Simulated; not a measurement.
## H2PtO2 (model structure): convergence and level of theory in optics

Settings are changed, step by step, from a base run on H2PtO2 (model structure). The cell was made here by substitution or stacking, whether or not such a phase is known.

Main program and level: unnamed code; DFT, PBE, plane-wave PAW, default files, scalar-relativistic, independent-particle optical response without local fields.

Report form: the programs' logs are mostly left out.

**1. The starting structure**

The cell holds 5 atoms: 1 Pt, 2 O and 2 H. Its edges and angles: a = 3.262 Å, b = 3.262 Å, c = 32.034 Å, α = 90.0°, β = 90.0°, γ = 60.4°. All Ni replaced by Pt in a single layer of NiH2O2. Vacuum lies along c. The height across the vacuum is the one that the program set for its solve, not the one typed.

Coordinates:

```cif
data_structure
_symmetry_space_group_name_H-M 'P 1'
_symmetry_Int_Tables_number 1
_cell_length_a 3.2617
_cell_length_b 3.2617
_cell_length_c 32.0339
_cell_angle_alpha 90.000
_cell_angle_beta 90.000
_cell_angle_gamma 60.395
_cell_volume 296.32
loop_
_atom_site_label
_atom_site_type_symbol
_atom_site_fract_x
_atom_site_fract_y
_atom_site_fract_z
_atom_site_occupancy
Pt1 Pt 0.33173 0.33173 0.31188 1
O2 O 0.66345 0.66345 0.27898 1
O3 O 0.00000 0.00000 0.34479 1
H4 H 0.66349 0.66349 0.24762 1
H5 H 0.99997 0.99997 0.37614 1
```

**2. Relaxation**

The structure was built or cut out here, so it is relaxed before any spectrum is computed.

This step: DFT, PBE, plane-wave PAW, default files, scalar-relativistic, relaxation.

Input file input.yaml:

```yaml
crystal:
  lattice:
    - [3.26174914, 0.0, 0.0]
    - [1.61134631, 2.83594261, 0.0]
    - [0.0, 0.0, 19.98172411]
  atoms:
    - { symbol: Pt, position: [0.33172704, 0.33172704, 0.5] }
    - { symbol: O, position: [0.66345408, 0.66345408, 0.44725202] }
    - { symbol: O, position: [0.0, 0.0, 0.55274798] }
    - { symbol: H, position: [0.66348674, 0.66348674, 0.39698205] }
    - { symbol: H, position: [0.99996735, 0.99996735, 0.60301795] }
  periodic: [true, true, false]
kpoints:
  mp_grid: { grid: [9, 9, 1] }
scf:
  occupations: { method: fermi_dirac, width: 0.05 }
hamiltonian:
  xc: pbe
  pseudopotentials: { kind: paw }
output:
  forces: true
  stress: true
relax:
  f_tol: 0.02
  max_steps: 50
  cell: {}
```

Launch:

```console
> dft run input.yaml --threads 4 --pin off --max-ram 8192MiB --backend cpu --events-out ev --progress --plain --runs-dir out
```

Elapsed: 17 s, on 4 threads of AMD EPYC 9R45, shared host; peak memory 0.87 GiB.

With the open boundary the program solves in a cell lengthened to 32.0 Å along the normal; volumes below are of that cell.

Relaxation path:

```
step  energy less that of the first step (eV)  largest force component (eV/Å)  volume (Å³)
   1                                   0.0000                          0.8044       296.32
   2                                  -0.4113                          0.5661       324.94
   3                                  -0.6268                          0.0651       354.68
   4                                  -0.6300                          0.0568       362.81
   5                                  -0.6378                          0.0359       361.05
   6                                  -0.6136                          0.3414       357.72
   7                                  -0.6420                          0.0377       360.63
   8                                  -0.6364                          0.1365       359.91
   9                                  -0.6449                          0.0080       361.07
  10                                  -0.6446                          0.0071       361.53
  11                                  -0.6448                          0.0036       361.30
 12*                                  -0.7897                          0.0155       361.30
  13                                  -0.8174                          0.0241       373.66
  14                                  -0.8154                          0.1745       383.53
  15                                  -0.8231                          0.0528       381.88
  16                                  -0.8233                          0.0207       381.88
  17                                  -0.8233                          0.0049       381.81
 18*                                  -0.8424                          0.0073       381.81
  19                                  -0.8421                          0.0182       383.68
 20*                                  -0.8433                          0.0185       383.68
```

Relaxation steps marked * repeat the geometry before them on a plane-wave basis chosen anew for their cell, so energy and pressure can jump there. Relaxation steps 6, 8 were tried and not accepted.

Forces are held to the 4 operations that the run works with; a distortion that breaks them can't arise in this run.

```
cell as run  before  after   change
      a (Å)   3.262  3.622  +11.0 %
      b (Å)   3.262  3.622  +11.0 %
      γ (°)   60.40  65.93   +9.2 %
```

The atoms that moved most (Å, along periodic axes as changes of fractional coordinates times the final cell, across vacuum about the mean position):

```
atom      dx      dy      dz  length
  H5   0.088   0.051  -0.317   0.333
  H4  -0.088  -0.051   0.317   0.333
  O2  -0.089  -0.052   0.288   0.306
  O3   0.089   0.052  -0.288   0.306
```

Final coordinates:

```xyz
5
Lattice="3.6177 -0.1748 0.0000 1.6352 3.2318 0.0000 0.0000 0.0000 32.0339" Properties=species:S:1:pos:R:3
Pt    1.7425    1.0141    9.9909
O     3.3964    1.9766    9.2252
O     0.0886    0.0516   10.7565
H     3.3968    1.9768    8.2498
H     5.3411    3.1083   11.7319
```

The relaxation ends with a largest force component of 0.018 eV/Å.

**3. Spectrum**

With the density converged, the vertical transitions are summed over the zone.

This step: DFT, PBE, plane-wave PAW, default files, scalar-relativistic, independent-particle optical response without local fields.

Input file input.yaml:

```yaml
crystal:
  lattice:
    - [3.6176921598, -0.174814106, 0.0]
    - [1.6351938517, 3.2317793245, 0.0]
    - [0.0, 0.0, 18.48]
  atoms:
    - { symbol: Pt, position: [0.331727042, 0.331727042, 0.5] }
    - { symbol: O, position: [0.6465844378, 0.6465844378, 0.4585694322] }
    - { symbol: O, position: [0.0168696462, 0.0168696462, 0.5414305678] }
    - { symbol: H, position: [0.6466605197, 0.6466605197, 0.4057876322] }
    - { symbol: H, position: [1.0167935643, 1.0167935643, 0.5942123678] }
kpoints:
  mp_grid: { grid: [11, 11, 1] }
scf:
  occupations: { method: fermi_dirac, width: 0.05 }
hamiltonian:
  xc: pbe
  pseudopotentials: { kind: paw }
output:
  optics:
    e_range: [0, 12]
    de: 0.05
    sigma: 0.05
    drude_damping: 0.1
    nscf_kmesh: { grid: [16, 16, 1] }
    bands: { spectra_wanted_up_to: 12 }
```

Run time: 23 s. Hardware: 4 threads; peak memory 2 GiB.

This step gave:

- strongest absorbance peak: 5.963 eV
- peak absorbance: 7.798 %
- bands summed: 57
- spectra valid up to: 18.06 eV
- program's estimate of the k-sum error in Im epsilon: 0.17 %
- electrons in the f-sum: 13.57

The absorbance of the free sheet has structure finer than the step of the table below, so its rows give means over 0.5 eV, whole bins alone (the curve runs from 0.3 to 12 eV). Peaks (eV: height): E ∥ x 1.45: 4.62, 4.45: 5.21, 5.95: 7.77, 7.95: 6.24, 8.95: 6.63, 10.30: 7.12, 11.50: 5.55; E ∥ y 4.30: 5.66, 4.50: 5.33, 5.95: 5.61, 7.95: 3.97, 8.95: 4.51, 10.35: 5.46, 11.45: 6.46.

The absorbance of the free sheet by photon energy; means over each step:

```
photon energy (eV)  E ∥ x (%)  E ∥ y (%)
               1.0      0.984      0.697
               1.5       3.40       1.58
               2.0       2.81       2.43
               2.5       1.57       2.41
               3.0      0.807       1.18
               3.5      0.862      0.747
               4.0       1.56       2.25
               4.5       4.39       4.75
               5.0       3.90       3.89
               5.5       4.96       4.26
               6.0       5.94       4.41
               6.5       3.60       2.73
               7.0       3.53       2.94
               7.5       4.22       3.53
               8.0       5.26       3.54
               8.5       3.45       2.59
               9.0       5.15       3.52
               9.5       3.33       2.42
              10.0       5.12       3.69
              10.5       5.83       4.55
              11.0       4.95       4.20
              11.5       4.86       5.18
```

**4. Sum at the mesh points, 15×15×1**

How good is the plain sum over mesh points?

input.yaml: that of step 3 with these lines changed.

```diff
@@ -24,3 +24,4 @@
     drude_damping: 0.1
-    nscf_kmesh: { grid: [16, 16, 1] }
+    nscf_kmesh: { grid: [15, 15, 1] }
+    kdotp_interpolation: "off"
     bands: { spectra_wanted_up_to: 12 }
```

It took 13 s on 4 threads; peak memory 1.2 GiB; 52 s of CPU time.

This step gave:

| Quantity | Value |
| --- | --- |
| spectra valid up to | 18.20 eV |
| electrons in the f-sum | 13.56 |

The sum runs over mesh points 0.13 Å⁻¹ apart with no interpolation, so peaks are partly noise of the mesh, and the Drude plasma energy, a sum over the Fermi surface, isn't converged.

The absorbance of the free sheet, E ∥ x has structure finer than the step of the table below, so its rows give means over 0.5 eV, whole bins alone (the curve runs from 0.3 to 12 eV). Peaks (eV: height): base run 1.45: 4.62, 4.45: 5.21, 5.95: 7.77, 7.95: 6.24, 8.95: 6.63, 10.30: 7.12, 11.50: 5.55; sum at the mesh points, 15×15×1 5.95: 8.74, 7.95: 6.92, 8.90: 6.53, 9.15: 6.41, 10.10: 6.90, 10.35: 7.77, 11.15: 6.58.

The runs together, line E ∥ x. Absorbance of the free sheet, E ∥ x against photon energy; means over each step:

```
photon energy (eV)  base run (%)  sum at the mesh points, 15×15×1 (%)
               1.0         0.984                                0.978
               1.5          3.40                                 3.36
               2.0          2.81                                 2.84
               2.5          1.57                                 1.56
               3.0         0.807                                0.832
               3.5         0.862                                0.761
               4.0          1.56                                 1.62
               4.5          4.39                                 4.52
               5.0          3.90                                 3.61
               5.5          4.96                                 5.18
               6.0          5.94                                 5.86
               6.5          3.60                                 3.59
               7.0          3.53                                 3.62
               7.5          4.22                                 4.09
               8.0          5.26                                 5.24
               8.5          3.45                                 3.52
               9.0          5.15                                 5.18
               9.5          3.33                                 3.37
              10.0          5.12                                 4.97
              10.5          5.83                                 5.76
              11.0          4.95                                 5.05
              11.5          4.86                                 4.79
```

**5. Spin-orbit coupling**

Spin-orbit coupling splits p, d and f bands, most on heavy atoms, and doubles the states to solve for.

This step: DFT, PBE, plane-wave PAW, default files, with spin-orbit coupling, independent-particle optical response without local fields.

input.yaml: that of step 4 with these lines changed.

```diff
@@ -17,3 +17,6 @@
   xc: pbe
-  pseudopotentials: { kind: paw }
+  pseudopotentials: { kind: paw_fr }
+magnetization:
+  noncollinear: true
+  spin_orbit: true
 output:
@@ -24,4 +27,3 @@
     drude_damping: 0.1
-    nscf_kmesh: { grid: [15, 15, 1] }
-    kdotp_interpolation: "off"
+    nscf_kmesh: { grid: [16, 16, 1] }
     bands: { spectra_wanted_up_to: 12 }
```

Elapsed: 2.2 min, on 4 threads; peak memory 3.8 GiB.

Numbers from this step:

* strongest absorbance peak: 6.047 eV
* peak absorbance: 7.470 %
* bands summed: 113
* spectra valid up to: 17.71 eV
* program's estimate of the k-sum error in Im epsilon: 0.94 %
* electrons in the f-sum: 13.47

The absorbance of the free sheet, E ∥ x has structure finer than the step of the table below, so its rows give means over 0.5 eV, whole bins alone (the curve runs from 0.3 to 12 eV). Peaks (eV: height): base run 1.45: 4.62, 4.45: 5.21, 5.95: 7.77, 7.95: 6.24, 8.95: 6.63, 10.30: 7.12, 11.50: 5.55; spin-orbit coupling 0.40: 5.78, 5.60: 5.90, 6.05: 7.47, 8.30: 5.25, 9.05: 5.21, 10.35: 6.65, 11.55: 6.05.

The runs together, line E ∥ x. Table of absorbance of the free sheet, E ∥ x by photon energy; means over each step:

```
photon energy (eV)  base run (%)  spin-orbit coupling (%)
               1.0         0.984                     1.26
               1.5          3.40                     2.95
               2.0          2.81                     1.56
               2.5          1.57                     2.38
               3.0         0.807                     1.74
               3.5         0.862                     1.02
               4.0          1.56                     1.55
               4.5          4.39                     3.81
               5.0          3.90                     4.26
               5.5          4.96                     5.02
               6.0          5.94                     5.87
               6.5          3.60                     3.80
               7.0          3.53                     3.47
               7.5          4.22                     4.17
               8.0          5.26                     4.77
               8.5          3.45                     4.64
               9.0          5.15                     4.66
               9.5          3.33                     3.92
              10.0          5.12                     5.15
              10.5          5.83                     5.80
              11.0          4.95                     5.20
              11.5          4.86                     5.18
```

The strongest peak goes from 5.96 to 6.05 eV, at 5.8 times the base run's time.

**6. One more variant**

In this try the input is made faulty on purpose, to show what that does.

This step: DFT, PBE, plane-wave PAW, default files, scalar-relativistic, independent-particle optical response without local fields.

input.yaml: that of step 5 with these lines changed.

```diff
@@ -15,8 +15,7 @@
   occupations: { method: fermi_dirac, width: 0.05 }
+  max_iter: 75
 hamiltonian:
   xc: pbe
-  pseudopotentials: { kind: paw_fr }
-magnetization:
-  noncollinear: true
-  spin_orbit: true
+  pseudopotentials: { kind: paw }
+  hubbard: { sites: [{ species: O, l: f, u_eff: 30.0 }] }
 output:
```

Elapsed: 0.05 s, on 4 threads; peak memory 0.13 GiB.

The run ended with an error.

The program's message: “Error: inconsistent input (hamiltonian.hubbard.sites[].l, hamiltonian.hubbard.sites[].shell): the file of O doesn't list 4f, and it can't be added: PBE doesn't bind the shell 4f of the free atom, whos …”

The change that led to it: hamiltonian.hubbard.

The base run's input doesn't have this fault.

**7. Open boundary along the normal**

Images of the sheet along the normal can still act on each other, so their distance or their coupling is changed.

input.yaml: that of step 6 with these lines changed.

```diff
@@ -11,2 +11,3 @@
     - { symbol: H, position: [1.0167935643, 1.0167935643, 0.5942123678] }
+  periodic: [true, true, false]
 kpoints:
@@ -15,3 +16,2 @@
   occupations: { method: fermi_dirac, width: 0.05 }
-  max_iter: 75
 hamiltonian:
@@ -19,3 +19,2 @@
   pseudopotentials: { kind: paw }
-  hubbard: { sites: [{ species: O, l: f, u_eff: 30.0 }] }
 output:
```

It took 38 s on 4 threads; peak memory 2.4 GiB; 2.5 min of CPU time.

This step gave:

```
strongest absorbance peak                           : 5.962 eV
peak absorbance                                     : 7.684 %
bands summed                                        : 76
spectra valid up to                                 : 17.67 eV
program's estimate of the k-sum error in Im epsilon : 0.17 %
electrons in the f-sum                              : 13.44
```

[end of part 1 of 2]

[Logs are printed without paths, hosts, clocks, repeated set-up lines and the standing remarks that a program may print on its own settings, such as how far it seeks lower states.]

[Hosts, paths, dates, database ids (printed as entryN), source tags and the programs' standing remarks are cut or masked in the printed files.]
